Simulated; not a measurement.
# Boron (R-3m, 12 atoms a cell): a band-gap study from LDA to G0W0 at the band limit

Aim: a best estimate of the quasiparticle gap of Boron (R-3m, 12 atoms a cell), with each correction and its cost laid out.

Calculated with an electronic-structure code; density functionals, hybrids, G0W0, plane waves, PAW.

## 1. The structure

It takes space group R-3m (No. 166, trigonal). Conventional cell: a = 4.918 Å, b = 4.918 Å, c = 12.581 Å, α = 90.00°, β = 90.00°, γ = 120.00°. Nearest to B lie 6 B at 1.67 to 1.81 Å. Nearest to B lie 5 B at 1.79 to 1.81 Å.

Coordinates:

```cif
data_structure
_symmetry_space_group_name_H-M 'R-3m:H'
_symmetry_Int_Tables_number 166
_cell_length_a 4.9179
_cell_length_b 4.9179
_cell_length_c 12.5805
_cell_angle_alpha 90.000
_cell_angle_beta 90.000
_cell_angle_gamma 120.000
_cell_volume 263.50
loop_
_atom_site_label
_atom_site_type_symbol
_atom_site_symmetry_multiplicity
_atom_site_Wyckoff_symbol
_atom_site_fract_x
_atom_site_fract_y
_atom_site_fract_z
_atom_site_occupancy
B1 B 18 h 0.78553 0.21447 0.22466 1
B2 B 18 h 0.19686 0.80314 0.02432 1
```

The cell and positions come from the Crystallography Open Database and are kept as given unless a step says otherwise. The default PAW set here is soft_2. Its files were made with PBE.

## 2. LDA bands

The cheap functional maps the bands first; the places of the edges decide which points the dearer methods must see.

This step: DFT, LDA, plane waves, PAW.

The input, input.yaml:

```yaml
crystal:
  lattice:
    - [2.45895, 1.4196754444, 4.1935]
    - [-2.45895, 1.4196754444, 4.1935]
    - [0.0, -2.8393508888, 4.1935]
  atoms:
    - { symbol: B, position: [0.01019, 0.65361, 0.01019] }
    - { symbol: B, position: [0.01019, 0.01019, 0.65361] }
    - { symbol: B, position: [0.65361, 0.01019, 0.01019] }
    - { symbol: B, position: [0.98981, 0.34639, 0.98981] }
    - { symbol: B, position: [0.34639, 0.98981, 0.98981] }
    - { symbol: B, position: [0.98981, 0.98981, 0.34639] }
    - { symbol: B, position: [0.22118, 0.6306, 0.22118] }
    - { symbol: B, position: [0.22118, 0.22118, 0.6306] }
    - { symbol: B, position: [0.6306, 0.22118, 0.22118] }
    - { symbol: B, position: [0.77882, 0.3694, 0.77882] }
    - { symbol: B, position: [0.3694, 0.77882, 0.77882] }
    - { symbol: B, position: [0.77882, 0.77882, 0.3694] }
kpoints:
  mp_grid: { grid: [6, 6, 6] }
  band_path:
    path:
      - [[0.0, 0.0, 0.0], [0.5, 0.5, 0.5], [0.75692626, 0.24307374, 0.5]]
      - [[0.5, -0.24307374, 0.24307374], [0.5, 0.0, 0.0], [0.0, 0.0, 0.0], [0.37153687, -0.37153687, 0.0]]
      - [[0.62846313, 0.0, 0.37153687], [0.5, 0.0, 0.5], [0.0, 0.0, 0.0]]
    npoints: 10
hamiltonian:
  xc: lda
scf:
  occupations: { method: fermi_dirac, width: 0.02 }
  n_extra_bands: 8
output:
  eigenvalues: true
  forces: true
  stress: true
  write_density: true
  write_potential: true
  elf: true
  volumetric_format: npy
```

Started as:

```console
$ dft run input.yaml --threads 3 --pin off --max-ram 64512MiB --backend cuda --events-out ev --progress --plain --runs-dir out --devices 1 --max-vram 24GiB  # rebuilt from the run's record
```

Numbers of over 12 decimals in the logs are rounded to 6 here.

Output:

```text
scf.n_extra_bands = 8 over 18 filled bands (N_el = 36.0): the run solves 26 bands
GPUs: using 1 of 1 available (devices: 1).
Engine: dft, x86_64-unknown-linux-gnu
Pseudopotentials: kind: paw
Pseudopotential: B, paw, valence charge 3, recommended cutoff 420 eV (normal), B.paw
Functional definition: SPW92
  exchange = slater_x
  correlation = pw_c
device memory: the entry about to start is reckoned to put 1.5 GiB on a device that reports 66.5 GiB free (of which the cap on the GPU budget leaves the run 24.0 GiB)
GPU FFT provider: cuFFT
GPU libraries: cuBLAS 13.8.2, cuFFT 12.4.0, cuSOLVER 12.3.4
Crystal: 12 atoms, lattice volume = 87.835 Å³
Basis set: ecut = 420 eV, 1731 PW (Γ)
Bands: 26, of which v1, the nominal top of the filled ones, is band 18 counted from 1 (17 counted from 0)
Symmetry: 12 space group operations
Space group: R-3m (ITA 166), of the structure as read, at distance tolerance 4.4e-5 Å
k-points: 32 of 216
Non-local potential: B, projectors of the file, l = 0: 2, l = 1: 2, l = 2: 1
PAW form: soft (Blöchl's): semilocal exchange-correlation on the pseudo side does not see the compensation charge
PAW frozen core: B, regenerated for the run's functional, and the local potential with it (the file was generated under x = pbe(κ = 0.804, μ = 0.219515), c = pbe(β = 0.066725))
PAW one-centre angular grid: B, 110 points (default); XC on 64 Gauss nodes
Initial density: superposition of atomic densities (neutral atoms: chi_scale 0, normalization atom), corrected by the library's trained network
Initial wavefunctions: pseudopotential atomic-orbital guess
GPU buffer pool allocated for 46656 grid points (all kernels)
GPU transforms: local potential and band sums: pruned to the plane-wave sphere, on 36×36×36
Functional: x = slater, c = lda
SCF iter   1: F=—  HF=-1797.163738 eV  |F-HF|=—  |Δ(HF+E_count)|=         —  Δρ=7.54e-3  dr2=4.07e-2  ethr=1.77e-3  ⟨swp⟩=6.8  Hψ=4545  notcnv=0  defer=1
preconditioner: auto → none  [insulator: Δε(μ)=1.525 eV  Ē_g=10.945 eV  σ=0.020 eV  W_gap=1.00  n_scr=14 (ndim 8)  ℏωp=23.8 eV  f_vac=0.000  D(μ)=0.00/eV (n_scr^D=0)  ε∞_Penn≈5.7]
SCF iter   2: F=—  HF=-1797.147134 eV  |F-HF|=—  |Δ(HF+E_count)|=   1.66e-2  Δρ=3.24e-3  dr2=5.03e-3  ethr=1.13e-4  ⟨swp⟩=2.0  Hψ=1761  notcnv=0  defer=64
SCF iter   3: F=—  HF=-1797.145464 eV  |F-HF|=—  |Δ(HF+E_count)|=   1.67e-3  Δρ=8.30e-4  dr2=7.60e-4  ethr=1.40e-5  ⟨swp⟩=2.0  Hψ=1523  notcnv=0  defer=64
SCF iter   4: F=—  HF=-1797.145226 eV  |F-HF|=—  |Δ(HF+E_count)|=   2.38e-4  Δρ=3.02e-4  dr2=5.88e-5  ethr=2.11e-6  ⟨swp⟩=2.0  Hψ=1232  notcnv=0  defer=64
SCF iter   5: F=—  HF=-1797.145271 eV  |F-HF|=—  |Δ(HF+E_count)|=   4.55e-5  Δρ=8.85e-5  dr2=8.48e-6  ethr=1.63e-7  ⟨swp⟩=2.0  Hψ=1251  notcnv=0  defer=64
SCF iter   6: F=-1797.145269 eV  HF=-1797.145269 eV  |F-HF|=1.75e-8  |Δ(HF+E_count)|=   2.43e-6  Δρ=1.35e-5  dr2=7.96e-8  ethr=2.78e-10  ⟨swp⟩=12.8  Hψ=6712  notcnv=0
SCF 1 converged in 6 iterations: F = -1797.145269 eV  dr2 = 7.96e-8
[...]
device memory: the entry about to start is reckoned to put 2.8 GiB on a device that reports 69.8 GiB free (of which the cap on the GPU budget leaves the run 24.0 GiB)
NSCF: frozen V_eff on 73 k-points, pencils in batches of 32, up to order 116
SCF converged after 6 iterations
Free energy (F): -1797.145269 eV
Harris-Foulkes:  -1797.145269 eV  (|F-HF|=1.75e-8)
Internal energy: -1797.145269 eV  (E = F + TS)
E sigma→0 (E₀):  -1797.145269 eV
Fermi energy:    9.442215 eV
--- Per-component energies (eV) ---
  E_band       = 84.772639
  E_kinetic    = 597.202579
  E_local      = -377.959770  (includes V_loc(G=0)·N_el)
  E_nonlocal   = 141.733085
  E_hartree    = 110.751937
  E_xc         = -386.397710
  E_vxc        = -460.095654  (∫ρ·V_xc dr)
  E_paw        = -871.047331  (= ΣΔE_a)
  E_vpaw       = -37.613180  (= ΣTr[D̂ρ^β])
  E_aug_tail   = -0.000041  (compensation charges beyond the density's cutoff)
  E_ewald      = -1011.978030
  E_core_change = 0.550011  (= ΣΔE_core)
  E_smearing   = -0.000000  (= −TS)
  E_closure    = 0.000000  (closes the sum)
  Σ components = -1797.145269   (vs F -1797.145269, Δ=0.00e0)
--- Forces (eV/Å), atoms counted from 1 ---
  atom   1  B     -0.21823966     0.12600073     0.25068627
  atom   2  B      0.00000000    -0.25200146     0.25068627
  atom   3  B      0.21823966     0.12600073     0.25068627
  atom   4  B      0.21823966    -0.12600073    -0.25068627
  atom   5  B     -0.21823966    -0.12600073    -0.25068627
  atom   6  B      0.00000000     0.25200146    -0.25068627
  atom   7  B     -0.23826674     0.13756337    -0.10298493
  atom   8  B      0.00000000    -0.27512673    -0.10298493
  atom   9  B      0.23826674     0.13756337    -0.10298493
  atom  10  B      0.23826674    -0.13756337     0.10298493
  atom  11  B     -0.23826674    -0.13756337     0.10298493
  atom  12  B      0.00000000     0.27512673     0.10298493
  max |Σ_I F_I| component: 1.11e-16 eV/Å
--- Stress (GPa, compression-positive) ---
      -10.836891      -0.000000      -0.000000
       -0.000000     -10.836891       0.000000
       -0.000000       0.000000     -10.429943
  P = ⅓ Tr σ = -10.7012 GPa (-107.012 kbar)
--- Band table (eV; the first three rows and the last of 32) ---
  k-point 0: bands = [... 14 lower, 7.3692, 7.9076, 7.9076, 8.3725, 10.1693, 13.1980, 13.1980, 13.4093, ... 4 higher]
  k-point 1: bands = [... 14 lower, 7.0630, 7.4286, 7.5313, 8.0558, 10.4283, 12.1965, 12.6575, 13.9415, ... 4 higher]
  k-point 2: bands = [... 14 lower, 6.2714, 6.4067, 6.7314, 8.1242, 10.7753, 12.3488, 12.5421, 13.0493, ... 4 higher]
  k-point 31: bands = [... 14 lower, 5.8058, 6.9001, 6.9001, 8.7272, 11.3283, 11.4821, 11.4821, 13.5854, ... 4 higher]
```

The job ended after 8 s (1 × NVIDIA H100 80GB HBM3 (shared by 3 runs) with 3 threads of AMD EPYC 7R13 (Zen 3), shared host; peak memory 0.96 GiB).

Numbers from this step:

| Quantity | Value |
| --- | --- |
| pressure | -10.70 GPa |
| filled bands | 18 |
| gap | 1.442 eV |
| valence top at | T |
| conduction bottom at | Γ |
| least direct gap | 1.779 eV |

The gap is indirect, with the least direct gap 0.34 eV higher. The pressure of -11 GPa says that this functional would shrink the cell; it is kept.

Electronic bands along the path, in eV, zero at the top of the highest nominally filled band:

```
     point  band 15  band 16  band 17  band 18  band 19  band 20  band 21  band 22
         Γ    -1.36    -0.82    -0.82    -0.35     1.44     4.47     4.47     4.68
   halfway    -2.06    -1.95    -1.95    -0.19     1.78     3.89     3.89     4.75
         T    -2.92    -1.83    -1.83     0.00     2.60     2.75     2.75     4.86
   halfway    -2.36    -2.29    -1.72    -1.37     2.28     3.05     3.34     3.84
        H2    -2.40    -2.22    -1.87    -1.72     1.71     2.65     3.06     3.83
jump to H0    -2.40    -2.22    -1.87    -1.72     1.71     2.65     3.06     3.83
   halfway    -2.21    -2.09    -1.99    -1.03     1.71     2.74     3.10     4.11
         L    -2.63    -1.89    -1.67    -0.57     1.93     3.22     3.58     4.85
   halfway    -2.21    -2.08    -1.51    -0.64     1.99     3.28     3.86     4.87
         Γ    -1.36    -0.82    -0.82    -0.35     1.44     4.47     4.47     4.68
   halfway    -2.68    -1.80    -1.74    -0.94     2.28     2.56     4.35     4.41
        S0    -2.69    -2.31    -1.96    -1.66     1.85     2.18     3.12     3.82
jump to S2    -2.69    -2.31    -1.96    -1.66     1.85     2.18     3.12     3.82
   halfway    -2.70    -2.21    -2.16    -1.94     1.55     2.39     3.18     3.60
         F    -2.87    -2.51    -2.07    -1.87     1.47     2.64     2.84     3.48
   halfway    -2.21    -2.01    -1.85    -1.36     2.34     3.00     3.94     4.66
         Γ    -1.36    -0.82    -0.82    -0.35     1.44     4.47     4.47     4.68
```

Valence density in the ac plane of the conventional cell at fractional y = 0.096, with atoms of B within 0.2 Å of it. It is the smooth field of the valence electrons, not physical close to the nuclei.

Ten even steps from '_' (0.03 e/Å³) to '@' (0.84 e/Å³), each cell a mean:
```
::::==##@@%%**--==**@@@@**--
****##%%%%**--::::==##%%%%##
@@@@%%**==::..____..--++##%%
++++==--::..________..::--==
..........__________........
________....::----::....____
........::--++****++--......
====------++##****##==------
****++----==++****++------++
------::::::--====--::::::--
__________..--====::..______
__________::==####==..______
________..--##%%%%**--..____
....::--==**%%++**%%**==::..
====++**%%@@%%%%%%%%@@##**++
++++##**%%@@##****##@@##**##
::--==**%%%%######%%%%%%**==
__..::==**%%%%%%%%%%%%**--..
____::==######****####**==..
::::==##@@##==----++%%@@**--
****##%%@@**::....--##@@%%##
@@@@%%++##++::__..::++##++%%
++++**%%%%**--....--**%%##**
::::--**@@%%++----++%%%%++--
```
Columns run along a (4.9 Å), rows up along c (12.6 Å), edges of the conventional cell, whose origin can differ from the input's. Atoms in or near the plane, at fractional coordinates: B at (0.88, 0.11), B at (0.24, 0.11), B at (0.55, 0.44), B at (0.86, 0.36), B at (0.53, 0.69), B at (0.27, 0.36).

Electrostatic potential energy in the ac plane of the conventional cell at fractional y = 0.096, with atoms of B within 0.2 Å of it. With pseudopotentials it is smooth inside the atoms' cores, unlike the true potential.

Values in eV, 24 rows by 14 columns, each cell a mean:
```
  8   8   6  -5 -27 -29  -8   5   4 -11 -31 -24  -2   7
  1   1   4   2  -4  -4   4   9   8   3  -5  -3   3   4
-10  -8   1   5   7   9  11  12  12  11   9   7   4   0
  3   4   7   9  11  12  13  13  13  12  12  10   9   6
 11  11  12  12  12  12  12  12  12  12  12  12  12  12
 12  12  12  12  12  10   8   6   7   9  11  12  12  12
 11  11  11  11  10   6 -10 -31 -28  -6   7  10  11  11
  5   5   7   8   8   3 -21 -44 -42 -15   5   8   8   7
  1   1   4   6   7   7   1  -9  -7   3   7   7   6   4
  7   7   8   9  10  10   8   6   7   9  10  10   9   8
 11  11  12  12  12  11   8   5   6   9  11  12  12  12
 13  13  13  13  12  11   8   5   5   9  11  13  13  13
 13  13  12  12  11   7 -10 -32 -29  -6   8  11  12  12
 11  10   8   6   6   3 -22 -44 -42 -16   4   6   6   9
  6   4 -13 -30 -25  -4  -1 -10  -9   0  -7 -27 -29  -9
  4   1 -25 -44 -39 -11   3   1   2   2 -16 -42 -43 -19
  8   7   0  -9  -6   2   2  -5  -3   2   1  -8  -8   2
 12  11  10   6   0  -5  -1   2   2  -1  -4   1   7  10
 12  12  11   5 -11 -22  -9   4   3 -12 -22  -8   6  11
 10  10   7   4   1  -1   4   9   8   3  -1   2   4   8
  2  -1 -23 -32 -18   4  10  12  12  10   1 -22 -32 -19
 -2  -7 -37 -44 -31   0  10  12  12   9  -5 -36 -44 -33
  6   5  -4 -10  -3   5   9  11  11   9   4  -5 -10  -2
  9   9   7   1  -8  -8   2   8   7   0  -9  -7   3   7
```
Columns run along a (4.9 Å; values clipped at the 3rd and 97th percentile), rows up along c (12.6 Å), edges of the conventional cell, whose origin can differ from the input's. Atoms in or near the plane, at fractional coordinates: B at (0.88, 0.11), B at (0.24, 0.11), B at (0.55, 0.44), B at (0.86, 0.36), B at (0.53, 0.69), B at (0.27, 0.36).

## 3. r2SCAN

r2SCAN sits between gradient functionals and hybrids in what it does to gaps, at little more than semilocal cost.

This step: DFT, r2SCAN, plane waves, PAW.

input.yaml, as its differences from that of step 2:

```diff
@@ -22,10 +22,16 @@
     path:
-      - [[0.0, 0.0, 0.0], [0.5, 0.5, 0.5], [0.75692626, 0.24307374, 0.5]]
-      - [[0.5, -0.24307374, 0.24307374], [0.5, 0.0, 0.0], [0.0, 0.0, 0.0], [0.37153687, -0.37153687, 0.0]]
-      - [[0.62846313, 0.0, 0.37153687], [0.5, 0.0, 0.5], [0.0, 0.0, 0.0]]
-    npoints: 10
+      - [0.0, 0.0, 0.0]
+      - [0.5, 0.5, 0.5]
+      - [0.75692626, 0.24307374, 0.5]
+      - [0.5, -0.24307374, 0.24307374]
+      - [0.5, 0.0, 0.0]
+      - [0.37153687, -0.37153687, 0.0]
+      - [0.62846313, 0.0, 0.37153687]
+      - [0.5, 0.0, 0.5]
+      - [0.1, 0.1, 0.1]
+    npoints: 1
 hamiltonian:
-  xc: lda
+  xc: r2scan
 scf:
-  occupations: { method: fermi_dirac, width: 0.02 }
+  occupations: { method: fixed }
   n_extra_bands: 8
@@ -35,5 +41 @@
   stress: true
-  write_density: true
-  write_potential: true
-  elf: true
-  volumetric_format: npy
```

Output:

```text
[...]
GPUs: using 1 of 1 available (devices: 1).
[...]
GPU FFT provider: cuFFT
GPU libraries: cuBLAS 13.8.2, cuFFT 12.4.0, cuSOLVER 12.3.4
Crystal: 12 atoms, lattice volume = 87.835 Å³
Basis set: ecut = 500 eV, 2193 PW (Γ), exchange–correlation on 160×160×160 points (64 copies of the dense FFT grid, shifted against one another)
[...]
k-point 0: bands = [... 14 lower, 7.5479, 8.0166, 8.0166, 8.6231, 10.5970, 13.8031, 13.8031, 14.0109, ... 4 higher]
  k-point 1: bands = [... 14 lower, 7.1395, 7.5589, 7.6569, 8.2129, 10.8561, 12.7063, 13.2047, 14.6102, ... 4 higher]
  k-point 2: bands = [... 14 lower, 6.2395, 6.5019, 6.8340, 8.2513, 11.1920, 12.8718, 13.0972, 13.5619, ... 4 higher]
  k-point 31: bands = [... 14 lower, 5.8926, 7.0568, 7.0568, 9.0074, 11.7549, 11.9063, 11.9063, 14.1920, ... 4 higher]
[key lines of the parts left out:]
SCF converged after 7 iterations
Free energy (F): -1878.629294 eV
Fermi energy:    9.007428 eV
P = ⅓ Tr σ = -3.6497 GPa (-36.497 kbar)
```

It took 7.2 s on 1 × NVIDIA H100 80GB HBM3 (shared by 3 runs) with 3 threads; peak memory 1.1 GiB; 7.3 s of CPU time.

This step gave:

- pressure: -3.650 GPa
- gap: 1.531 eV
- valence top at: T
- conduction bottom at: F
- least direct gap: 1.951 eV

The gap stands +0.09 eV against LDA, and the conduction bottom moves to (0.500, 0.000, 0.500).

## 4. HSE06

HSE06 mixes in a quarter of exact exchange at short range. Exchange couples all pairs of k points, which makes a full band path dear, so levels are read on the mesh and at chosen points.

This step: DFT, HSE06, plane waves, PAW.

input.yaml, as its differences from that of step 3:

```diff
@@ -19,3 +19,3 @@
 kpoints:
-  mp_grid: { grid: [6, 6, 6] }
+  mp_grid: { grid: [4, 4, 4] }
   band_path:
@@ -33,3 +33,3 @@
 hamiltonian:
-  xc: r2scan
+  xc: hse06
 scf:
@@ -39,3 +39 @@
   eigenvalues: true
-  forces: true
-  stress: true
```

Output:

```text
[...]
GPUs: using 1 of 1 available (devices: 1).
[...]
davidson cushion auto → on  (no smearing: the cushion is to keep the highest requested band from converging to the state above it; pin scf.eigensolver.cushion to override)
[...]
GPU FFT provider: cuFFT
GPU libraries: cuBLAS 13.8.2, cuFFT 12.4.0, cuSOLVER 12.3.4
Crystal: 12 atoms, lattice volume = 87.835 Å³
Basis set: ecut = 420 eV, 1731 PW (Γ)
[...]
Fermi energy:    8.657759 eV
[...]
--- Band table (eV; the first three rows and the last of 13) ---
  k-point 0: bands = [... 14 lower, 7.0865, 7.4622, 7.4622, 8.2606, 10.6686, 14.1892, 14.1892, 14.2686, ... 4 higher]
  k-point 1: bands = [... 14 lower, 5.9285, 6.2847, 6.8179, 7.6869, 11.3182, 12.7154, 13.4358, 14.5405, ... 4 higher]
  k-point 2: bands = [... 14 lower, 5.7122, 6.4250, 6.8023, 7.7249, 11.2004, 12.6764, 13.0865, 14.3179, ... 4 higher]
  k-point 12: bands = [... 14 lower, 5.4021, 6.6211, 6.6211, 8.6578, 11.9785, 12.1529, 12.1529, 14.5958, ... 4 higher]
[key lines of the parts left out:]
Free energy (F): -1872.244586 eV
```

Wall time 14 s (1 × NVIDIA H100 80GB HBM3 (shared by 3 runs) with 3 threads); peak memory 1.2 GiB.

Numbers from this step:

```
gap                  : 2.011 eV
valence top at       : T
conduction bottom at : Γ
least direct gap     : 2.403 eV
```

The gap stands +0.57 eV against LDA.

## 5. PBE0

PBE0 differs from HSE06 by long-range exchange, so the pair shows what that tail is worth.

This step: DFT, PBE0, plane waves, PAW.

input.yaml, as its differences from that of step 4:

```diff
@@ -33,3 +33,3 @@
 hamiltonian:
-  xc: hse06
+  xc: pbe0
 scf:
```

Output:

```text
[...]
GPUs: using 1 of 1 available (devices: 1).
[...]
GPU FFT provider: cuFFT
GPU libraries: cuBLAS 13.8.2, cuFFT 12.4.0, cuSOLVER 12.3.4
Crystal: 12 atoms, lattice volume = 87.835 Å³
Basis set: ecut = 420 eV, 1731 PW (Γ)
Bands: 26, of which v1, the nominal top of the filled ones, is band 18 counted from 1 (17 counted from 0)
Symmetry: 12 space group operations
[...]
k-points: 13 of 64
[...]
Fermi energy:    8.321782 eV
[...]
--- Band table (eV; the first three rows and the last of 13) ---
  k-point 0: bands = [... 14 lower, 6.7297, 7.0812, 7.0812, 7.9122, 10.9980, 14.5666, 14.5666, 14.6348, ... 4 higher]
  k-point 1: bands = [... 14 lower, 5.5354, 5.9075, 6.4439, 7.3127, 11.6632, 13.0721, 13.8010, 14.9242, ... 4 higher]
  k-point 2: bands = [... 14 lower, 5.3365, 6.0432, 6.4289, 7.3487, 11.5464, 13.0410, 13.4525, 14.6857, ... 4 higher]
  k-point 12: bands = [... 14 lower, 5.0140, 6.2525, 6.2525, 8.3218, 12.3280, 12.4965, 12.4965, 14.9858, ... 4 higher]
[key lines of the parts left out:]
Free energy (F): -1872.863820 eV
```

The job ended after 17 s (1 × NVIDIA H100 80GB HBM3 (shared by 3 runs) with 3 threads; peak memory 1.2 GiB).

Numbers from this step:

```yaml
gap: 2.676 eV
valence_top_at: T
conduction_bottom_at: Γ
least_direct_gap: 3.079 eV
```

The gap stands +1.23 eV against LDA.

(Continued in part 2 of 3.)

[Paths, hosts, dates, memory and timing lines, banners, echoed tables and standing remarks are left out of the program output.]

[Logs are printed without paths, hosts, clocks, repeated set-up lines and the standing remarks that a program may print on its own settings, such as how far it seeks lower states.]

[Runs of the session that timed out or met a known fault of the program may be left out.]

[Cells called generated may have been cut or substituted from an entry of the Crystallography Open Database or the Materials Project.]

[Hosts, paths, dates, database ids (printed as entryN), source tags and the programs' standing remarks are cut or masked in the printed files.]
